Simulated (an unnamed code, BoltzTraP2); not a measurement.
**Carriers in Bi2Se3**

How do electrons and holes move in Bi2Se3? Find the band edges, their curvature and the transport coefficients against doping.

Method: DFT PBEsol, scalar-relativistic, plane waves, PAW, in the unnamed code.

The experiments to compare with:

For Bi2Se3, rhombohedral alpha (bulk crystal), “Pressure-induced phase transition in Bi2Se3 at 3 GPa: electronic topological transition or not?” (2016, arxiv:1602.05854) quotes earlier work: band gap (bulk band gap, quoted from earlier experiment) about 0.35 eV [literature value quoted in passing; method, temperature and doping not given].

“Nuclear magnetic resonance as a probe of electronic states of Bi2Se3” (2013, arxiv:1304.6768) quotes from earlier work for Bi2Se3, rhombohedral tetradymite type (quoted from earlier work): effective mass (conduction electron effective mass from ARPES) 0.19 m0 [literature ARPES value used as input to the Pauli susceptibility; sample doping and …].

## Step 1: The structure

Symmetry: R-3m, No. 166, trigonal system. Conventional cell: a = 4.143 Å, b = 4.143 Å, c = 28.636 Å, α = 90.00°, β = 90.00°, γ = 120.00°. Nearest to Bi lie 6 Se at 2.85 to 3.07 Å. Nearest to Se lie 6 Bi at 3.07 Å. Se has 3 Bi at 2.85 Å nearest. Farther neighbours and most contacts between anions are not listed.

## Step 2: A first look on a coarse mesh

A coarse mesh with broad smearing shows cheaply whether there is a gap and how far the cell is from rest. The later settings follow from it.

File input.yaml:

```yaml
crystal:
  lattice:
    - [2.0715, 1.195981, 9.545333]
    - [-2.0715, 1.195981, 9.545333]
    - [0.0, -2.391962, 9.545333]
  atoms:
    - { symbol: Bi, position: [0.4008, 0.4008, 0.4008] }
    - { symbol: Bi, position: [0.5992, 0.5992, 0.5992] }
    - { symbol: Se, position: [1.0, 0.0, 0.0] }
    - { symbol: Se, position: [0.2117, 0.2117, 0.2117] }
    - { symbol: Se, position: [0.7883, 0.7883, 0.7883] }
kpoints:
  mp_grid: { grid: [6, 6, 6] }
hamiltonian:
  xc: pbesol
scf:
  occupations: { method: gaussian, width: 0.05 }
output:
  forces: true
  stress: true
  eigenvalues: true
```

Command:

```bash
$ dft run input.yaml --threads 4 --pin off --max-ram 16384MiB --backend cpu --events-out ev --progress --plain --runs-dir out
```

Numbers of over 12 decimals in the logs are rounded to 6 here.

Log:

```text
basis.fft_grid_basis auto: the FFT boxes are laid along the combinations [[1, 0, -1], [0, 1, -1], [0, 0, 1]] of the cell's own vectors, 4.143, 4.143 and 9.840 Å long. The dense box has 30×30×72 points. Along the cell's own vectors, as sized, it would have 72×72×72, 5.76 times as many. Of the 12 symmetry operations that the crystal satisfies within crystal.symmetry.tolerance (time reversal apart; of a slab, those that [...]
Engine: dft, aarch64-unknown-linux-gnu
Pseudopotentials: kind: paw
Pseudopotential: Bi, paw, valence charge 15, recommended cutoff 420 eV (normal), Bi.paw
Pseudopotential: Se, paw, valence charge 16, recommended cutoff 420 eV (normal), Se.paw
Functional definition: PBEsol
  exchange = pbesol_x
  correlation = pbesol_c
Crystal: 5 atoms, lattice volume = 141.890 Å³
Basis set: ecut = 420 eV, 2743 PW (Γ), FFT grids on a1−a3, a2−a3, a3, exchange–correlation on 60×60×144 points (8 copies of the dense FFT grid, shifted against one another)
Bands: 47, of which v1, the nominal top of the filled ones, is band 39 counted from 1 (38 counted from 0)
Symmetry: 12 space group operations
Space group: R-3m (ITA 166), of the structure as read, at distance tolerance 5.2e-5 Å
k-points: 32 of 216
Non-local potential: Bi, projectors of the file, l = 0: 2, l = 1: 2, l = 2: 2, l = 3: 2
Non-local potential: Se, projectors of the file, l = 0: 2, l = 1: 2, l = 2: 3, l = 3: 1
PAW form: soft (Blöchl's): semilocal exchange-correlation on the pseudo side does not see the compensation charge
PAW frozen core: Bi, regenerated for the run's functional, and the local potential with it (the file was generated under x = pbe(κ = 0.804, μ = 0.219515), c = pbe(β = 0.066725))
PAW frozen core: Se, regenerated for the run's functional, and the local potential with it (the file was generated under x = pbe(κ = 0.804, μ = 0.219515), c = pbe(β = 0.066725))
PAW one-centre angular grid: Bi, 590 points (default); XC on 64 Gauss nodes
PAW one-centre angular grid: Se, 590 points (default); XC on 64 Gauss nodes
Initial density: superposition of atomic densities (neutral atoms: chi_scale 0, normalization atom), corrected by the library's trained network
Initial wavefunctions: pseudopotential atomic-orbital guess
Functional: x = pbesol(κ = 0.804, μ = 0.123457), c = pbesol(β = 0.046)
SCF iter   1: F=—  HF=-40758.522791 eV  |F-HF|=—  |Δ(HF+E_count)|=         —  Δρ=3.17e-3  dr2=3.90e-2  ethr=1.77e-3  ⟨swp⟩=7.8  Hψ=6039  notcnv=0  defer=3
preconditioner: auto → Resta (q_TF=auto, 2.469 Å⁻¹)  ε∞=4.1  [insulator: Δε(μ)=0.087 eV  Ē_g=9.318 eV  σ=0.050 eV  W_gap=0.78  n_scr=36 (ndim 8)  ℏωp=16.5 eV  f_vac=0.033  D(μ)=0.10/eV (n_scr^D=0)  ε∞_Penn≈4.1]
SCF iter   2: F=—  HF=-40758.513981 eV  |F-HF|=—  |Δ(HF+E_count)|=   8.81e-3  Δρ=1.33e-3  dr2=5.23e-3  ethr=5.00e-5  ⟨swp⟩=2.8  Hψ=2576  notcnv=0  defer=52
SCF iter   3: F=—  HF=-40758.513350 eV  |F-HF|=—  |Δ(HF+E_count)|=   6.31e-4  Δρ=6.99e-4  dr2=1.05e-3  ethr=6.71e-6  ⟨swp⟩=1.8  Hψ=1569  notcnv=0  defer=20
automatic band count: iteration 3 solves 46 bands in place of 47: the levels show a gap, and the empty bands left out lie too high to hold charge; the band table lists the bands solved (type scf.n_extra_bands for more)
SCF iter   4: F=—  HF=-40758.513295 eV  |F-HF|=—  |Δ(HF+E_count)|=   5.51e-5  Δρ=2.57e-4  dr2=1.10e-4  ethr=1.34e-6  ⟨swp⟩=2.9  Hψ=2452  notcnv=0  defer=20
SCF iter   5: F=—  HF=-40758.513321 eV  |F-HF|=—  |Δ(HF+E_count)|=   2.62e-5  Δρ=9.45e-5  dr2=1.33e-5  ethr=1.41e-7  ⟨swp⟩=2.0  Hψ=1781  notcnv=0  defer=20
SCF iter   6: F=—  HF=-40758.513328 eV  |F-HF|=—  |Δ(HF+E_count)|=   6.79e-6  Δρ=2.13e-5  dr2=9.62e-7  ethr=1.70e-8  ⟨swp⟩=2.0  Hψ=2662  notcnv=0  defer=20
SCF iter   7: F=—  HF=-40758.513328 eV  |F-HF|=—  |Δ(HF+E_count)|=   5.49e-7  Δρ=1.05e-5  dr2=1.76e-7  ethr=1.23e-9  ⟨swp⟩=2.0  Hψ=2700  notcnv=0  defer=20
SCF iter   8: F=-40758.513329 eV  HF=-40758.513329 eV  |F-HF|=7.01e-9  |Δ(HF+E_count)|=   2.47e-7  Δρ=2.10e-6  dr2=6.82e-9  ethr=1.28e-10  ⟨swp⟩=8.0  Hψ=5775  notcnv=0
SCF 1 converged in 8 iterations: F = -40758.513329 eV  dr2 = 6.82e-9
  greatest PAW one-centre occupation: 1.000 electrons in one spin orbital (limit 2), on the Se atom at site 4 (counted from 0), in its partial waves of l = 2
SCF converged after 8 iterations
Free energy (F): -40758.513329 eV
Harris-Foulkes:  -40758.513329 eV  (|F-HF|=7.01e-9)
Internal energy: -40758.513295 eV  (E = F + TS)
E sigma→0 (E₀):  -40758.513312 eV
Entropy (-TS):   -0.000033 eV (-0.007 meV/atom)
Fermi energy:    9.000521 eV
--- Per-component energies (eV) ---
  E_band       = -1350.725440
  E_kinetic    = 957.389925
  E_local      = -10369.156526  (includes V_loc(G=0)·N_el)
  E_nonlocal   = -650.085686
  E_hartree    = 4607.662030
  E_xc         = -611.455118
  E_vxc        = -583.340038  (∫ρ·V_xc dr)
  E_paw        = -26621.693206  (= ΣΔE_a)
  E_vpaw       = 79.145585  (= ΣTr[D̂ρ^β])
  E_aug_tail   = -0.002711  (compensation charges beyond the density's cutoff)
  E_ewald      = -8074.376860
  E_core_change = 3.204856  (= ΣΔE_core)
  E_smearing   = -0.000033  (= −TS)
  E_closure    = -0.000000  (closes the sum)
  Σ components = -40758.513329   (vs F -40758.513329, Δ=0.00e0)
--- Forces (eV/Å), atoms counted from 1 ---
  atom   1  Bi     0.00000000     0.00000000    -0.17881202
  atom   2  Bi     0.00000000    -0.00000000     0.17881202
  atom   3  Se     0.00000000     0.00000000     0.00000000
  atom   4  Se     0.00000000     0.00000000    -0.07985181
  atom   5  Se     0.00000000    -0.00000000     0.07985181
  max |Σ_I F_I| component: 4.16e-17 eV/Å
--- Stress (GPa, compression-positive) ---
       -0.360963       0.000000       0.000000
        0.000000      -0.360963      -0.000000
        0.000000      -0.000000      -0.312417
  P = ⅓ Tr σ = -0.3448 GPa (-3.448 kbar)
--- Band table (eV; the first three rows and the last of 32) ---
  k-point 0: bands = [... 35 lower, 7.0635, 7.7305, 7.7305, 8.9287, 9.0723, 10.2953, 10.2953, 11.0095, ... 3 higher]
  k-point 1: bands = [... 35 lower, 7.6239, 7.6311, 7.8309, 8.2565, 10.2434, 10.6618, 10.9866, 11.0864, ... 3 higher]
  k-point 2: bands = [... 35 lower, 6.4977, 7.4600, 7.7110, 8.3617, 9.9018, 10.9778, 11.2478, 11.9349, ... 3 higher]
  k-point 31: bands = [... 35 lower, 7.3599, 7.5608, 7.5608, 8.4546, 9.5158, 10.6084, 10.6084, 10.9416, ... 3 higher]
```

It took 2.5 s on 4 threads of Arm Neoverse V2, shared host; peak memory 0.56 GiB.

Numbers from this step:

- free energy: -40758.5133 eV
- pressure: -0.3448 GPa
- energy per atom: -8151.7027 eV
- volume per atom: 28.38 Å³
- VBM k: 0, 0, 0
- CBM k: 0, 0, 0
- gap on the ground-state mesh: 0.1436 eV
- direct gap on the ground-state mesh: 0.1436 eV

Force by atom:

```tsv
atom	x (eV/Å)	y (eV/Å)	z (eV/Å)	size
Bi1	0.000	0.000	-0.179	0.179
Bi2	0.000	0.000	0.179	0.179
Se3	0.000	0.000	0.000	0.000
Se4	0.000	0.000	-0.080	0.080
Se5	0.000	0.000	0.080	0.080
```

The cell starts near rest (-0.3 GPa), and the mesh shows a gap of 0.14 eV.

## Step 3: Run at the given cell

The cell keeps its given size, so that the results do not carry the functional's error in volume. The ions relax in it.

input.yaml, the sections that differ from step 2:

```yaml
kpoints:
  mp_grid: { grid: [12, 12, 12] }
scf:
  occupations: { method: gaussian, width: 0.01 }
output:
  forces: true
  stress: true
  eigenvalues: true
  populations: true
  write_density: true
  write_potential: true
  elf: true
  volumetric_format: npy
relax:
  adjacent_minimum: "off"
  f_tol: 0.001
  max_steps: 60
# crystal, hamiltonian: as in step 2
```

Log:

```text
Warning: output.stress: scf.convergence.dr2_threshold = 1e-9 eV (the default of a walk held to its f_tol) is looser than the 5e-10 eV advised for a printed stress (1e-10 eV for each atom of the cell: 5). What an SCF threshold leaves in a stress goes as its square root, and in the free energy as the threshold itself, and one threshold admits the most on a small cell: [figures from the program's tests cut] Every solve  [...]
[...]
Crystal: 5 atoms, lattice volume = 141.890 Å³
Basis set: ecut = 420 eV, 2743 PW (Γ), FFT grids on a1−a2, a2, −a2+a3, exchange–correlation on 60×144×60 points (8 copies of the dense FFT grid, shifted against one another)
Bands: 47, of which v1, the nominal top of the filled ones, is band 39 counted from 1 (38 counted from 0)
Symmetry: 12 space group operations
[...]
k-points: 189 of 1728
[...]
SCF iter   1: F=—  HF=-40758.520112 eV  |F-HF|=—  |Δ(HF+E_count)|=         —  Δρ=3.02e-3  dr2=3.43e-2  ethr=1.77e-3  ⟨swp⟩=7.3  Hψ=35140  notcnv=0
[...]
SCF iter   8: F=-40758.511165 eV  HF=-40758.511165 eV  |F-HF|=7.66e-9  |Δ(HF+E_count)|=   2.22e-7  Δρ=1.97e-6  dr2=6.32e-9  ethr=1.28e-10  ⟨swp⟩=10.3  Hψ=62860  notcnv=0
SCF 1 converged in 8 iterations: F = -40758.511165 eV  dr2 = 6.32e-9
[...]
relax step   1: F+E_penalty+E_count = -40758.51116454 eV  Δ(F+E_penalty+E_count) = +0.000e0 eV  max|allowed force component| = 1.517e-1 eV/Å  Δτ_max = 0.0000 Å  (8 SCF iters, dr2 threshold 1.00e-7 eV, accepted)
[...]
iter 1 solved again at ethr=5.56e-6 eV; its pass at ethr=3.10e-3 eV (dr2=4.34e-3 eV) is discarded
[...]
SCF iter   6: F=-40758.508653 eV  HF=-40758.508654 eV  |F-HF|=8.95e-7  |Δ(HF+E_count)|=   6.80e-7  Δρ=1.48e-5  dr2=1.16e-6  ethr=1.84e-9  ⟨swp⟩=16.1  Hψ=79479  notcnv=0
SCF 2 converged in 6 iterations: F = -40758.508653 eV  dr2 = 1.16e-6
  Residual-converged pass: ⟨swp⟩=1.0  Hψ=9643  notcnv=0  max |occ|·‖R‖ = 7.1e-9 eV (tolerance 1.0e-8 eV)  dr2=1.16e-6  dr2_onsite=2.08e-7  max |Δocc| = 2.4e-26
relax step   2: F+E_penalty+E_count = -40758.50865270 eV  Δ(F+E_penalty+E_count) = +2.512e-3 eV  max|allowed force component| = 2.258e-1 eV/Å  Δτ_max = 0.0457 Å  (6 SCF iters, dr2 threshold 1.44e-6 eV, rejected (line search))
SCF iter   1: F=—  HF=-40758.514065 eV  |F-HF|=—  |Δ(HF+E_count)|=         —  Δρ=1.06e-3  dr2=1.34e-3  ethr=1.64e-5  ⟨swp⟩=5.2  Hψ=23658  notcnv=0  defer=284
[...]
SCF iter   7: F=-40758.513726 eV  HF=-40758.513726 eV  |F-HF|=3.01e-8  |Δ(HF+E_count)|=   1.23e-8  Δρ=2.53e-6  dr2=3.98e-8  ethr=1.28e-10  ⟨swp⟩=8.3  Hψ=54197  notcnv=0
SCF 3 converged in 7 iterations: F = -40758.513726 eV  dr2 = 3.98e-8
relax step   3: F+E_penalty+E_count = -40758.51372604 eV  Δ(F+E_penalty+E_count) = -2.562e-3 eV  max|allowed force component| = 2.189e-3 eV/Å  Δτ_max = 0.0198 Å  (7 SCF iters, dr2 threshold 1.00e-7 eV, accepted)
SCF iter   1: F=—  HF=-40758.513725 eV  |F-HF|=—  |Δ(HF+E_count)|=         —  Δρ=3.58e-5  dr2=1.70e-6  ethr=1.88e-8  ⟨swp⟩=3.3  Hψ=21596  notcnv=0  defer=284
[...]
SCF iter   5: F=-40758.513728 eV  HF=-40758.513728 eV  |F-HF|=4.73e-10  |Δ(HF+E_count)|=   1.27e-9  Δρ=4.71e-7  dr2=4.54e-10  ethr=1.28e-12  ⟨swp⟩=9.4  Hψ=56302  notcnv=0
SCF 4 converged in 5 iterations: F = -40758.513728 eV  dr2 = 4.54e-10
relax step   4: F+E_penalty+E_count = -40758.51372820 eV  Δ(F+E_penalty+E_count) = -2.160e-6 eV  max|allowed force component| = 3.532e-4 eV/Å  Δτ_max = 0.0007 Å  (5 SCF iters, accepted)
SCF converged after 5 iterations
Free energy (F): -40758.513728 eV
[...]
Internal energy: -40758.513728 eV  (E = F + TS)
E sigma→0 (E₀):  -40758.513728 eV
Fermi energy:    8.989128 eV
[...]
--- Forces (eV/Å), atoms counted from 1 ---
  atom   1  Bi     0.00000000     0.00000000     0.00019466
  atom   2  Bi     0.00000000    -0.00000000    -0.00019466
  atom   3  Se     0.00000000     0.00000000     0.00000000
  atom   4  Se     0.00000000     0.00000000     0.00035320
  atom   5  Se     0.00000000    -0.00000000    -0.00035320
  max |Σ_I F_I| component: 5.78e-19 eV/Å
--- Stress (GPa, compression-positive) ---
       -0.340150       0.000000       0.000000
        0.000000      -0.340150      -0.000000
        0.000000      -0.000000      -0.140342
  P = ⅓ Tr σ = -0.2735 GPa (-2.735 kbar)
--- Band table (eV; the first three rows and the last of 189) ---
  k-point 0: bands = [... 35 lower, 7.1048, 7.7117, 7.7117, 8.9255, 9.0527, 10.2770, 10.2770, 11.0107, ... 4 higher]
  k-point 1: bands = [... 35 lower, 7.4283, 7.5829, 7.6782, 8.5068, 9.6355, 10.4889, 10.5165, 11.2761, ... 4 higher]
  k-point 2: bands = [... 35 lower, 7.6054, 7.6274, 7.8260, 8.2480, 10.2444, 10.6690, 10.9590, 11.0882, ... 4 higher]
  k-point 188: bands = [... 35 lower, 7.3821, 7.5198, 7.5198, 8.4252, 9.5249, 10.5777, 10.5777, 10.9276, ... 4 higher]
--- Relaxed structure (4 steps of the walk, 3 accepted, 0 SCFs on fresh bases) ---
  F+E_penalty+E_count = -40758.51372820 eV   max|allowed force component| = 3.532e-4 eV/Å
  atoms:
    - { symbol: Bi, position: [0.400092, 0.400092, 0.400092] }
    - { symbol: Bi, position: [0.599908, 0.599908, 0.599908] }
    - { symbol: Se, position: [1.0, 0.0, 0.0] }
    - { symbol: Se, position: [0.212038, 0.212038, 0.212038] }
    - { symbol: Se, position: [0.787962, 0.787962, 0.787962] }
--- Löwdin populations: 5 sites ---
  site symbol       q [e]
     0     Bi     14.3750
     1     Bi     14.3750
     2     Se     16.4720
     3     Se     16.2966
     4     Se     16.2966
  spilling = 0.002369 (of n_electrons = 78.000000)
```

The job ended after 71 s (4 threads; peak memory 1.1 GiB).

Step by step:

```tsv
step	energy less that of the first step (eV)	largest force component (eV/Å)
1	0.0000	0.1517
2	0.0025	0.2258
3	-0.0026	0.0022
4	-0.0026	0.0004
```

Relaxation step 2 was tried and not accepted.

Forces are held to the 12 operations that the run works with; a distortion that breaks them can't arise in this run.

The atoms that moved most (Å):

```tsv
atom	dx	dy	dz	length
Bi1	0.000	0.000	-0.020	0.020
Bi2	0.000	0.000	0.020	0.020
Se4	0.000	0.000	0.010	0.010
Se5	0.000	0.000	-0.010	0.010
```

Final coordinates:

```cif
data_structure
_symmetry_space_group_name_H-M 'P 1'
_symmetry_Int_Tables_number 1
_cell_length_a 9.8405
_cell_length_b 9.8405
_cell_length_c 9.8405
_cell_angle_alpha 24.304
_cell_angle_beta 24.304
_cell_angle_gamma 24.304
_cell_volume 141.89
loop_
_atom_site_label
_atom_site_type_symbol
_atom_site_fract_x
_atom_site_fract_y
_atom_site_fract_z
_atom_site_occupancy
Bi1 Bi 0.40009 0.40009 0.40009 1
Bi2 Bi 0.59991 0.59991 0.59991 1
Se3 Se 0.00000 0.00000 0.00000 1
Se4 Se 0.21204 0.21204 0.21204 1
Se5 Se 0.78796 0.78796 0.78796 1
```

Numbers from this step:

```yaml
free_energy: -40758.5137 eV
pressure: -0.2735 GPa
gap_on_the_ground_state_mesh: 0.1272 eV
direct_gap_on_the_ground_state_mesh: 0.1272 eV
```

Valence density in the ac plane of the conventional cell at fractional y = 0.333, with atoms of Bi and Se within 0.2 Å of it. It is the smooth field of the valence electrons, not physical close to the nuclei.

Ten steps, logarithmic in the rise over the least value, from '_' (0 e/Å³) to '@' (16 e/Å³), each cell a mean:
```
..............::------::....
..______..::--**##%%##**==::
..............::--==--::....
__......____________________
..........__________________
............::--==++==--::..
..______..::--**######**==::
................::::::......
............________________
....::......................
....____..::--++%%@@@@**--::
__________..::--**##**==::..
..........__________________
..::::::....______________..
....::......______..______..
..______....::++%%@@%%++--::
..______....::==##%%##==::..
..::::::....______________..
..::::::....______________..
__......____________________
__________..::==##%%##++::..
............::==##@@%%++--::
....::......______________..
....::......________________
```
Columns run along a (4.1 Å), rows up along c (28.6 Å), edges of the conventional cell, whose origin can differ from the input's. Atoms in or near the plane, at fractional coordinates: Bi at (0.67, 0.73), Bi at (0.67, 0.93), Se at (0.67, 0.33), Se at (0.67, 0.55), Se at (0.67, 0.12).

Electrostatic potential energy in the ac plane of the conventional cell at fractional y = 0.333, with atoms of Bi and Se within 0.2 Å of it. With pseudopotentials it is smooth inside the atoms' cores, unlike the true potential.

Values in eV, 24 rows by 14 columns, each cell a mean:
```
 11  11  10  11  11  10   8   4  -1  -3  -2   3   7  10
  9  11  12  11   9   4 -10 -33 -37 -37 -37 -34 -16   2
 10  10   9  10  10   9   7   2  -4  -7  -5   0   6   9
 12  12  11  12  12  13  13  13  13  13  13  13  13  13
 12  11  11  11  12  13  13  13  13  13  13  13  13  13
 10  10  10  10  10   9   5  -4 -11 -13 -12  -6   3   8
  9  11  12  11   9   4  -9 -31 -35 -36 -36 -32 -15   2
 11  10  10  10  11  11  10   7   5   3   4   7   9  11
 10   9   9   9  10  11  12  13  13  13  13  13  12  11
  7   5   4   4   7   9  10  11  11  11  11  11  11   9
 10  10  10  10  10   9   1  -7  -5  -3  -4  -7  -2   8
 13  13  13  13  13  11   7   0  -1  -1  -1   0   5  11
 12  11  11  11  12  13  13  13  13  13  13  13  13  13
  9   8   7   7   9  10  12  12  13  13  13  13  12  11
  7   5   4   5   7   9  10  11  11  11  11  11  11   9
 11  11  11  11  11   9   3  -5  -4  -3  -3  -5   0   9
 11  11  11  11  11  10   5  -2  -3  -2  -2  -3   3   9
  7   5   4   4   7   9  10  11  12  12  12  12  11   9
 10   8   7   8   9  11  12  13  13  13  13  13  12  11
 12  12  11  12  12  13  13  13  13  13  13  13  13  13
 13  13  13  13  13  11   4  -3  -3  -2  -2  -3   2  10
 10   9   9   9  10   9   3  -4  -4  -3  -3  -4   1   8
  7   5   4   5   7   9  11  11  12  12  12  12  11   9
 10   9   9   9  10  11  12  13  13  13  13  13  12  12
```
Columns run along a (4.1 Å; values clipped at the 3rd and 97th percentile), rows up along c (28.6 Å), edges of the conventional cell, whose origin can differ from the input's. Atoms in or near the plane, at fractional coordinates: Bi at (0.67, 0.73), Bi at (0.67, 0.93), Se at (0.67, 0.33), Se at (0.67, 0.55), Se at (0.67, 0.12).

ELF in the ac plane of the conventional cell at fractional y = 0.333, with atoms of Bi and Se within 0.2 Å of it. It is the smooth field of the valence electrons, not physical close to the nuclei.

Ten even steps from '0' (0.02) to '9' (0.75), each cell a mean:
```
46665333343333
22112454222454
67776533333334
34444210000012
45655310000013
56765433333344
21112354222454
56775432333223
45655310000013
33433333444333
52124799756998
20002579999985
56765311111112
56766420000013
33433222333222
41113699867997
32123689878986
34443211222112
67776420000024
45654211232212
31003689989997
42224689767997
33433222333222
56665420000013
```
Columns run along a (4.1 Å), rows up along c (28.6 Å), edges of the conventional cell, whose origin can differ from the input's. Atoms in or near the plane, at fractional coordinates: Bi at (0.67, 0.73), Bi at (0.67, 0.93), Se at (0.67, 0.33), Se at (0.67, 0.55), Se at (0.67, 0.12).

[end of part 1 of 3]

[Launcher and loader lines and one remark on files are left out of these logs.]

[Logs are printed without paths, hosts, clocks, repeated set-up lines and the standing remarks that a program may print on its own settings, such as how far it seeks lower states.]

[Hosts, paths, dates, database ids (printed as entryN), source tags and the programs' standing remarks are cut or masked in the printed files.]
